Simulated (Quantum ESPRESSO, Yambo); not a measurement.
Related calculations, starting from CdTe (F-43m).

```xyz
2
Lattice="0.0000 3.2400 3.2400 3.2400 0.0000 3.2400 3.2400 3.2400 0.0000" Properties=species:S:1:pos:R:3 pbc="T T T"
Cd    0.0000    0.0000    0.0000
Te    1.6200    1.6200    1.6200
```

The cell and positions come from the Crystallography Open Database and are kept as given unless a step says otherwise. Spin-orbit coupling is left out unless a run names it.

Binding of the lowest exciton below the direct gap on several meshes. The term is the screened Coulomb energy of one cell of the mesh. Program: Yambo 5.3.0.

```
     run  mesh cell's Coulomb term (eV)  binding (eV)
12×12×12                         0.1008         0.088
   4×4×4                         0.1023         0.085
10×10×10                         0.1157         0.101
   6×6×6                         0.1335         0.114
```

Q: Fit the values against the mesh cell's Coulomb term by a straight line and predict the withheld run, 8×8×8 (mesh cell's Coulomb term = 0.1303). How good is the prediction?

Least squares: the means are x = 0.113 and y = 0.097 eV; Σ(x − x̄)(y − ȳ) = 0.0006028 and Σ(x − x̄)² = 0.0006901, so the slope is 0.8735.

binding: -0.002 +0.8735 x eV, with an r.m.s. residual of 0.002 eV. It predicts 0.112 eV; the run gave 0.113 eV, a miss of +0.001 eV, 3 % of the range of the series. The prediction is good.

With all rows in place the slope between neighbours lies between -2.005 and +1.188, so the series is no line and its intercept is not to be trusted.

The binding follows the mesh's own term while the mesh is too coarse to resolve the exciton, and levels off only beyond that, so no converged binding can be read from this line.

Limits: not at the basis limit; no spin-orbit coupling.

Wall times in the study that this comes from, which may hold more runs than are used here (PBE, CdTe, 2 atoms, cutoff 94 Ry), all on 8 MPI ranks of Arm Neoverse V1, shared host:

| program | run | k-mesh | bands | wall time |
| --- | --- | --- | --- | --- |
| Quantum ESPRESSO's pw.x | SCF | 6×6×6 | – | 11 s |
| Quantum ESPRESSO's pw.x | states at fixed density | 6×6×6 | 37 | 4.6 s |
| Quantum ESPRESSO's pw.x | states at fixed density | 8×8×8 | 37 | 8 s |
| Quantum ESPRESSO's pw.x | states at fixed density | 10×10×10 | 37 | 12 s |
| Quantum ESPRESSO's pw.x | states at fixed density | 12×12×12 | 37 | 18 s |

Each time is that of one step. Some steps read the files of earlier runs, which need not all be listed here.

[Paths, hosts, dates, memory and timing lines, banners, echoed tables and standing remarks are left out of the program output.]

[Logs are printed without paths, hosts, clocks, repeated set-up lines and the standing remarks that a program may print on its own settings, such as how far it seeks lower states.]

[Runs of the session that timed out or met a known fault of the program may be left out.]

[Hosts, paths, dates, database ids (printed as entryN), source tags and the programs' standing remarks are cut or masked in the printed files.]

[This study's Quantum ESPRESSO runs used version 7.5.]
